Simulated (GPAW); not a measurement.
# Collinear magnetic orders of CuH2O2 (Spertiniite) with GPAW

Does CuH2O2 (Spertiniite) prefer parallel or opposed moments, or none?

Program: GPAW 26.7.0. Level of theory: PBE with U = 6 eV on Cu d; plane waves with GPAW's PAW setups, scalar-relativistic. Results are calculated unless marked as measured.

**1. The starting structure**

It takes space group Cmc2_1 (No. 36, orthorhombic). Conventional cell: a = 2.947 Å, b = 10.593 Å, c = 5.256 Å, α = 90.00°, β = 90.00°, γ = 90.00°. Cu has 5 O at 1.95 to 2.36 Å nearest. H has 1 O at 1.00 Å nearest. Nearest to H lie 1 O at 1.07 Å. Nearest to O lie 2 H at 1.00 to 1.92 Å and 2 Cu at 1.97 Å. Nearest to O lie 1 H at 1.07 Å and 3 Cu at 1.95 to 2.36 Å. Farther neighbours and most contacts between anions are not listed.

Structure file:

```
Cu H O
1.0
     1.47355   -5.29650    0.00000
     1.47355    5.29650    0.00000
     0.00000    0.00000    5.25640
Cu H O
2 4 4
Direct
  0.81800 0.18200 0.25000
  0.18200 0.81800 0.75000
  0.49420 0.50580 0.41180
  0.50580 0.49420 0.91180
  0.09990 0.90010 0.19140
  0.90010 0.09990 0.69140
  0.44170 0.55830 0.25340
  0.55830 0.44170 0.75340
  0.20060 0.79940 0.19670
  0.79940 0.20060 0.69670
```

**2. Order 1, typed as ferro ++**

The parallel start comes first: it fits the smallest cell, keeps the most symmetry and shows whether parallel moments form. A Hubbard U of customary size acts on the open shell; it was not fitted to this crystal.

Contents of order1.py:

```python
import json
import numpy as np
from ase import Atoms
from ase.parallel import paropen, parprint
from gpaw import GPAW

atoms = Atoms(['Cu', 'Cu', 'H', 'H', 'H', 'H', 'O', 'O', 'O', 'O'],
    cell=[[1.47355, -5.2965, 0.0],
         [1.47355, 5.2965, 0.0],
         [0.0, 0.0, 5.2564]],
    scaled_positions=[[0.818, 0.182, 0.25],
         [0.182, 0.818, 0.75],
         [0.4942, 0.5058, 0.4118],
         [0.5058, 0.4942, 0.9118],
         [0.0999, 0.9001, 0.1914],
         [0.9001, 0.0999, 0.6914],
         [0.4417, 0.5583, 0.2534],
         [0.5583, 0.4417, 0.7534],
         [0.2006, 0.7994, 0.1967],
         [0.7994, 0.2006, 0.6967]],
    pbc=True,
    magmoms=[1.0, 1.0, 0.0, 0.0, 0.0, 0.0, 0.0, 0.0, 0.0, 0.0])
atoms.calc = GPAW(mode={'name': 'pw', 'ecut': 700},
    xc='PBE',
    kpts={'size': (8, 8, 4), 'gamma': True},
    occupations={'name': 'fermi-dirac', 'width': 0.05},
    convergence={'density': 1e-05, 'energy': 1e-05},
    maxiter=200,
    setups={'Cu': ':d,6.0'},
    symmetry={'tolerance': 1e-4},
    txt='order1.txt')
e = atoms.get_potential_energy(force_consistent=True)
res = {'free_energy': e, 'energy_sigma0': atoms.get_potential_energy(), 'fermi_energy': atoms.calc.get_fermi_level()}
res['moments'] = atoms.get_magnetic_moments().tolist()
res['total'] = atoms.get_magnetic_moment()
parprint('site moments (muB):', np.round(res['moments'], 3))
parprint(f"total moment: {res['total']:.3f} muB")
parprint(f'free energy: {e:.6f} eV')
atoms.calc.write('order1.gpw')
with paropen('results.json', 'w') as f:
    json.dump(res, f)
```

On the command line:

```bash
$ OMP_NUM_THREADS=1 mpirun -n 4 gpaw python order1.py > order1.log
```

Output:

```text
UserWarning: The angles between your unit-cell vectors are 90.0, 90.0 and 148.9 degrees.  Results may be wrong!  Please Niggli-reduce your unit-cell so that the angles are closer to 90 degrees:

  from ase.build import niggli_reduce
  niggli_reduce(atoms)

UserWarning: The angles between your unit-cell vectors are 90.0, 90.0 and 148.9 degrees.  Results may be wrong!  Please Niggli-reduce your unit-cell so that the angles are closer to 90 degrees:

  from ase.build import niggli_reduce
  niggli_reduce(atoms)

UserWarning: The angles between your unit-cell vectors are 90.0, 90.0 and 148.9 degrees.  Results may be wrong!  Please Niggli-reduce your unit-cell so that the angles are closer to 90 degrees:

  from ase.build import niggli_reduce
  niggli_reduce(atoms)

UserWarning: The angles between your unit-cell vectors are 90.0, 90.0 and 148.9 degrees.  Results may be wrong!  Please Niggli-reduce your unit-cell so that the angles are closer to 90 degrees:

  from ase.build import niggli_reduce
  niggli_reduce(atoms)

site moments (muB): [ 0.791  0.791 -0.    -0.     0.004  0.004  0.073  0.073  0.069  0.069]
total moment: 2.000 muB
free energy: -49.405603 eV

--- order1.txt ---
Input parameters:
  mode=PW(ecut=700),
  convergence={'density': 1e-05, 'energy': 1e-05},
  kpts=MonkhorstPack(size=(8, 8, 4), gamma=True),
  maxiter=200,
  occupations=Occupations(name='fermi-dirac', width=0.05),
  setups={'Cu': ':d,6.0'},
  symmetry=Symmetry(tolerance=0.0001),
  xc=XC(name='PBE')

Diagonalizing LCAO Hamiltonian
Converting LCAO to pw mode

            Cu
          H
          O
            OH
        O H
       H  O

        Cu

Atoms  # Å, Bohr magnetons
|   | symbol |        x |         y |        z |    initial magnetic moments |
|---|--------|----------|-----------|----------|-----------------------------|
| 0 |     Cu | 1.473550 | -3.368574 | 1.314100 | ( 0.0000,  0.0000,  1.0000) |
| 1 |     Cu | 1.473550 |  3.368574 | 3.942300 | ( 0.0000,  0.0000,  1.0000) |
| 2 |      H | 1.473550 |  0.061439 | 2.164586 | ( 0.0000,  0.0000,  0.0000) |
| 3 |      H | 1.473550 | -0.061439 | 4.792786 | ( 0.0000,  0.0000,  0.0000) |
| 4 |      H | 1.473550 |  4.238259 | 1.006075 | ( 0.0000,  0.0000,  0.0000) |
| 5 |      H | 1.473550 | -4.238259 | 3.634275 | ( 0.0000,  0.0000,  0.0000) |
| 6 |      O | 1.473550 |  0.617572 | 1.331972 | ( 0.0000,  0.0000,  0.0000) |
| 7 |      O | 1.473550 | -0.617572 | 3.960172 | ( 0.0000,  0.0000,  0.0000) |
| 8 |      O | 1.473550 |  3.171544 | 1.033934 | ( 0.0000,  0.0000,  0.0000) |
| 9 |      O | 1.473550 | -3.171544 | 3.662134 | ( 0.0000,  0.0000,  0.0000) |

Unit cell  # Å
| periodic |        x |         y |        z |  lengths |     angles |
|----------|----------|-----------|----------|----------|------------|
|      yes | 1.473550 | -5.296500 | 0.000000 | 5.497660 |  90.000000 |
|      yes | 1.473550 |  5.296500 | 0.000000 | 5.497660 |  90.000000 |
|      yes | 0.000000 |  0.000000 | 5.256400 | 5.256400 | 148.905586 |

Number of symmetries: 2

BZ-sampling:
  Number of BZ points: 256
  Number of IBZ points: 78

  Monkhorst-Pack size: [8, 8, 4]
  Monkhorst-Pack shift: [0.0625, 0.0625, 0.125]

K-points  # in reciprocal-cell coordinates
|     |                                coordinates |     weight |
|-----|--------------------------------------------|------------|
|   0 | (  0.00000000,   0.00000000,   0.00000000) | 0.00390625 |
|   1 | (  0.00000000,   0.00000000,   0.25000000) | 0.00781250 |
|   2 | (  0.00000000,   0.00000000,   0.50000000) | 0.00390625 |
|   3 | (  0.12500000,  -0.12500000,  -0.25000000) | 0.00781250 |
|   4 | (  0.12500000,  -0.12500000,   0.00000000) | 0.00781250 |
|   5 | (  0.12500000,  -0.12500000,   0.25000000) | 0.00781250 |
|   6 | (  0.12500000,  -0.12500000,   0.50000000) | 0.00781250 |
|   7 | (  0.12500000,   0.00000000,  -0.25000000) | 0.01562500 |
|   8 | (  0.12500000,   0.00000000,   0.00000000) | 0.01562500 |
|   9 | (  0.12500000,   0.00000000,   0.25000000) | 0.01562500 |
| ... |                                            |            |
|  77 | (  0.50000000,   0.50000000,   0.50000000) | 0.00390625 |

Plane wave coefficients: 3484
Cutoff: 700.0 eV

Spin-components: 2 (collinear spins)
Bands:           36
Projectors:      44
Spin-degeneracy: 1
Datatype:        complex128

Parallelization:
  kpt:    4
  domain: 1
  band:   1

Density:
  Valence electrons: 50.0
  Components: 2
  Grid points: [35 35 35]
  Charge: 0.0  # |e|

Potential:
  Grid points: [35 35 35]

species:
  Cu:
    name:    Copper
    Z:       29.0
    valence: 11
    core:    18
    charge:  0.0  # [|e|]
    Hubbard: {U: 6.0,  # eV
              l: 2,
              scale: True}
    compensation charges:
      type: gauss
      rc: 0.33  # [Å]
      lmax: 2
    cutoffs:
      filter: 2.06  # [Å]
      core: 2.43  # [Å]
    projectors
    | kind |    occ | energy [eV] | rcut [Å] |
    |------|--------|-------------|----------|
    |   4s |  1.000 |      -4.609 |    1.164 |
    |   4p |  0.000 |      -0.698 |    1.164 |
    |   3d | 10.000 |      -5.039 |    1.058 |
    |    s |        |      22.603 |    1.164 |
    |    p |        |      26.513 |    1.164 |
    |    d |        |      22.172 |    1.058 |

    Using partial waves for Cu as LCAO basis

  H:
    name:    Hydrogen
    Z:       1.0
    valence: 1
    core:    0
    charge:  0.0  # [|e|]
    compensation charges:
      type: gauss
      rc: 0.15  # [Å]
      lmax: 2
    cutoffs:
      filter: 0.85  # [Å]
      core: 0.53  # [Å]
    projectors
    | kind |    occ | energy [eV] | rcut [Å] |
    |------|--------|-------------|----------|
    |   1s |  1.000 |      -6.494 |    0.476 |
    |    s |        |      20.717 |    0.476 |
    |    p |        |       0.000 |    0.476 |

    Using partial waves for H as LCAO basis

  O:
    name:    Oxygen
    Z:       8.0
    valence: 6
    core:    2
    charge:  0.0  # [|e|]
    compensation charges:
      type: gauss
      rc: 0.21  # [Å]
      lmax: 2
    cutoffs:
      filter: 1.17  # [Å]
      core: 0.83  # [Å]
    projectors
    | kind |    occ | energy [eV] | rcut [Å] |
    |------|--------|-------------|----------|
    |   2s |  2.000 |     -23.961 |    0.688 |
    |   2p |  4.000 |      -9.029 |    0.598 |
    |    s |        |       3.251 |    0.688 |
    |    p |        |      18.182 |    0.598 |
    |    d |        |       0.000 |    0.619 |

    Using partial waves for O as LCAO basis

Reference energy: -98256.273536  # eV

eigensolver:
  PPCG
  Converge bands: occupied
  niter=2

density mixing:
  MSR1-Mixer
  Pratt-step length: 0.05
  Maximum mixing coefficient: 0.75
  Old densities: 10
  SVD Regularization: 0.005
  Good broyden scale: 1.0
  Trust region scale: 1.0
  Backstep threshold: 4.0
  History deletion threshold: 6.0
  Fourier metric: weight=20.0, sigma=0.015

occupation numbers:
  Fermi-Dirac:
    width: 0.0500  # eV

poisson solver:
  ecut: 5600.0  # eV

xc functional:
  name: PBE with 2 nearest neighbor stencil

convergence criteria:
- Maximum integral of absolute [dens]ity change: 1e-05 electrons / valence electron
- Maximum [total energy] change in last 3 cyles: 1e-05 eV / valence electron
- Maximum integral of absolute [eigenst]ate change: 4e-08 eV^2 / valence electron
maximum number of iterations: 200

SCF iterations
|iter     |      energy | eigst |  dens |  magmom |
|---------|-------------|-------|-------|---------|
|iter:   1|       0s |  -52.099880 | +0.36 |       |  +1.9723|
|iter:   2|      24s |  -50.541107 | -1.70 | -0.77 |  +1.8918|
|iter:   3|      47s |  -47.527824 | -0.81 | -0.82 |  +1.2776|
|iter:   4|      71s |  -47.855556 | -2.74 | -1.24 |  +1.0607|
|iter:   5|      95s |  -48.919386 | -1.60 | -1.29 |  +1.3293|
|iter:   6|     118s |  -49.239726 | -1.57 | -1.43 |  +1.6464|
|iter:   7|     141s |  -49.370864 | -2.92 | -1.76 |  +1.8513|
|iter:   8|     165s |  -49.402614 | -2.78 | -1.97 |  +1.9388|
|iter:   9|     188s |  -49.407104 | -3.55 | -2.31 |  +1.9793|
|iter:  10|     210s |  -49.406264 | -4.14 | -2.52 |  +1.9896|
|iter:  11|     231s |  -49.405587 | -4.01 | -2.76 |  +1.9940|
|iter:  12|     252s |  -49.405602 | -5.29 | -3.27 |  +1.9969|
|iter:  13|     274s |  -49.405604c| -6.11 | -3.53 |  +1.9980|
|iter:  14|     298s |  -49.405603c| -6.21 | -3.73 |  +1.9994|
|iter:  15|     324s |  -49.405602c| -6.66 | -4.16 |  +1.9998|
|iter:  16|     349s |  -49.405603c| -7.83c| -4.65 |  +2.0000|
|iter:  17|     361s |  -49.405603c| -7.92c| -4.93 |  +2.0000|
|iter:  18|     372s |  -49.405603c| -7.83c| -5.14c|  +2.0000|

Converged in 18 steps
Energy contributions relative to reference atoms: (reference = -98256.273536)

Energy contributions:
  Kinetic:          55.587310
  Coulomb:         -60.356919
  Zero:              0.895131
  External:          0.000000
  Xc:              -45.531124
  Entropy:          -0.000000
  Spinorbit:         0.000000
  ----------------------------
  Free energy:     -49.405603
  Extrapolated:    -49.405603

dipole moment: (0.000000, 0.000042, 0.673685)  # |e|*Ang

Total magnetic moment: (0.000000, 0.000000, 2.000019)

Local magnetic moments
|        x |        y |         z |
|----------|----------|-----------|
| 0.000000 | 0.000000 |  0.791457 |  # Cu   0
| 0.000000 | 0.000000 |  0.791471 |  # Cu   1
| 0.000000 | 0.000000 | -0.000136 |  # H    2
| 0.000000 | 0.000000 | -0.000136 |  # H    3
| 0.000000 | 0.000000 |  0.003629 |  # H    4
| 0.000000 | 0.000000 |  0.003628 |  # H    5
| 0.000000 | 0.000000 |  0.073006 |  # O    6
| 0.000000 | 0.000000 |  0.073005 |  # O    7
| 0.000000 | 0.000000 |  0.069116 |  # O    8
| 0.000000 | 0.000000 |  0.069112 |  # O    9

Fermi level: 3.782
Eigenvalues  # (at kpt = [0.000, 0.000, 0.000])
| band index |      eig [eV] | occ [0-1] |      eig [eV] | occ [0-1] |
|------------|---------------|-----------|---------------|-----------|
|          0 |       -16.669 |     1.000 |       -16.524 |     1.000 |
|        ... |               |           |               |           |
|         17 |        -1.225 |     1.000 |        -0.128 |     1.000 |
|         18 |        -0.359 |     1.000 |        -0.078 |     1.000 |
|         19 |         0.781 |     1.000 |         1.008 |     1.000 |
|         20 |         0.812 |     1.000 |         1.031 |     1.000 |
|         21 |         0.919 |     1.000 |         1.113 |     1.000 |
|         22 |         1.037 |     1.000 |         1.368 |     1.000 |
|         23 |         1.791 |     1.000 |         1.953 |     1.000 |
|         24 |         2.364 |     1.000 |         5.525 |     0.000 |
|         25 |         2.500 |     1.000 |         5.972 |     0.000 |
|         26 |         5.431 |     0.000 |         6.015 |     0.000 |
|         27 |         9.266 |     0.000 |         9.381 |     0.000 |
|         28 |        10.990 |     0.000 |        11.093 |     0.000 |
|         29 |        11.334 |     0.000 |        11.401 |     0.000 |
|         30 |        11.747 |     0.000 |        11.789 |     0.000 |
|         31 |        12.074 |     0.000 |        12.178 |     0.000 |
|         32 |        12.812 |     0.000 |        12.855 |     0.000 |
|        ... |               |           |               |           |
|         35 |        15.322 |     0.000 |        15.431 |     0.000 |

Gap: 2.474 eV
Transition (v -> c):
  (s=0, k=75, n=25, [0.50, 0.50, 0.00]) -> (s=1, k=57, n=24, [0.38, 0.38, 0.00])
Direct/indirect transitions are different
Direct gap: 2.932 eV
Transition at: (s=0, k=0, n=25, [0.00, 0.00, 0.00])
```

The job ended after 7.1 min (4 MPI ranks of Intel Xeon Platinum 8259CL at 2.50GHz (Skylake/Cascade Lake), shared host; peak memory 1.5 GiB).

The program warns that the cell vectors are strongly skewed. A reduced cell would be the safer input.

Spin moment in the augmentation sphere by atom:

```
atom  spin moment in the augmentation sphere (μB)
 Cu1                                        0.791
 Cu2                                        0.791
  H3                                        0.000
  H4                                        0.000
  H5                                        0.004
  H6                                        0.004
  O7                                        0.073
  O8                                        0.073
  O9                                        0.069
 O10                                        0.069
```

Read from the output:

* magnetization: 2.000 μB
* final state: ferromagnetic

After 18 cycles the largest moment stands at 0.791 μB.

(Continued in part 2 of 2.)

[Logs and program files are shortened in this print: banners, set-up blocks, solver, clock and traceback lines can be left out without a mark of their own.]

[Logs are printed without paths, hosts, clocks, repeated set-up lines and the standing remarks that a program may print on its own settings, such as how far it seeks lower states.]

[Hosts, paths, dates, database ids (printed as entryN), source tags and the programs' standing remarks are cut or masked in the printed files.]

[Where a cell is said to come from a database of computed structures, the database is the Materials Project.]
